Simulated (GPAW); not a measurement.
## Angle-resolved view of monolayer P, strain -2 %

Wanted: the bands by layer, the work function or ionisation potential, and valence spectra of monolayer P, strain -2 %.

Calculated with GPAW 26.7.0; DFT, PBEsol, PAW datasets of GPAW, plane waves, scalar-relativistic.

### 1. Set-up

The cell holds 4 atoms: 4 P. Cell: a = 4.292 Å, b = 3.250 Å, c = 17.131 Å, α = 90.0°, β = 90.0°, γ = 90.0°. It derives from P. How the cell was made: sheets cut from a layered crystal; 1 sheet; biaxial strain (%): -2. Regions: L1, 2 atoms (2 P); L2, 2 atoms (2 P). Vacuum lies along c.

Structure file:

```xyz
4
Lattice="4.2917 0.0000 0.0000 0.0000 3.2501 0.0000 0.0000 0.0000 17.1308" Properties=species:S:1:pos:R:3
P     1.7996    0.0000    9.6308
P     0.3463    1.6250    9.6308
P     3.9455    1.6250    7.5000
P     2.4921    0.0000    7.5000
```

### 2. Relaxing the atoms

The cut or typed positions aren't at rest, and spectra shift with geometry, so the relaxation comes first.

The input, run.py:

```python
import json
import numpy as np
from ase import Atoms
from ase.parallel import paropen
from gpaw import GPAW, PW, FermiDirac, Mixer, MixerDif, setup_paths
from ase.constraints import FixAtoms
from ase.optimize import BFGS

setup_paths.insert(0, '.')
atoms = Atoms(['P', 'P', 'P', 'P'],
              cell=[[4.291714, 0.0, 0.0], [0.0, 3.250072, 0.0], [0.0, 0.0, 17.130768]],
              scaled_positions=[[0.41932, 0.0, 0.562191], [0.08068, 0.5, 0.562191], [0.91932, 0.5, 0.437809], [0.58068, 0.0, 0.437809]],
              pbc=(True, True, True))
params = dict(mode=PW(420),
              xc='PBEsol',
              kpts={'size': (6, 6, 1), 'gamma': True},
              occupations=FermiDirac(0.02),
              nbands=-8,
              maxiter=200,
              txt='gs.txt',
              mixer=Mixer(0.05, 8, 80))
atoms.calc = calc = GPAW(**params)
opt = BFGS(atoms, trajectory='relax.traj', logfile='relax.log')
done = opt.run(fmax=0.03, steps=45)
atoms.get_potential_energy()
ef = calc.get_fermi_level()
nk, ns = len(calc.get_ibz_k_points()), calc.get_number_of_spins()
out = dict(free=atoms.get_potential_energy(force_consistent=True), ef=ef, nel=calc.get_number_of_electrons(), cell=atoms.cell[:], frac=atoms.get_scaled_positions(wrap=False),
           eig=[[calc.get_eigenvalues(k, s) for k in range(nk)] for s in range(ns)], forces=atoms.get_forces(apply_constraint=False), done=bool(done))
out['v'] = calc.get_electrostatic_potential().mean(axis=(0, 1))
with paropen('out.json', 'w') as f:
    json.dump(out, f, default=lambda a: a.tolist())
```

Launch:

```
gpaw-setup -f PBEsol P > setup.log
OMP_NUM_THREADS=1 mpirun -n 2 gpaw python run.py > run.log
```

The runs that follow: bands by layer. Settings of the main run: cutoff 420 eV, 6×8×1 k-mesh, Fermi-Dirac occupations, smearing width 0.02 eV, gpaw pw, DOS method Gaussian, spectral half width 0.05 eV, supercell matrix ([1, 0, 0], [0, 1, 0], [0, 0, 1]), primitive lattice ([4.291714, 0.0, 0.0], [0.0, 3.250072, 0.0], [0.0, 0.0, 17.130768]) Å, weights of the smooth orbitals' Fourier coefficients, renormalised.

What does the calculation give for the ionisation potential and electron affinity (Kohn–Sham)?

The valence top of monolayer P, strain -2 % lies 4.79 eV below the vacuum and the lowest empty level 4.35 eV. The gap on the path is nearly direct (the least direct gap, at Γ, is within 0.03 eV). The strain counts from the parent's lattice, not from this functional's own.

- ionisation potential: 4.79 eV
- electron affinity (Kohn–Sham): 4.35 eV

The affinity uses the Kohn–Sham gap, which is too small, so the true affinity is lower and the true ionisation potential usually higher.

Measured cost of the runs behind these results (GPAW, PBEsol, P, 4 atoms, cutoff 420 eV), all on 2 MPI ranks of Intel Xeon at 2.80GHz (Skylake/Cascade Lake), shared host:

| run | k-mesh | wall time |
| --- | --- | --- |
| relaxation | 6×6×1 | 65 s |
| SCF and bands | 6×8×1 | 58 s |

[Logs are printed without paths, hosts, clocks, repeated set-up lines and the standing remarks that a program may print on its own settings, such as how far it seeks lower states.]

[Hosts, paths, dates, database ids (printed as entryN), source tags and the programs' standing remarks are cut or masked in the printed files.]

[Maps of the electrostatic potential energy from the unnamed code leave out the sawtooth potential of an applied field or a dipole correction, so their vacuum need not be flat; work functions include it.]
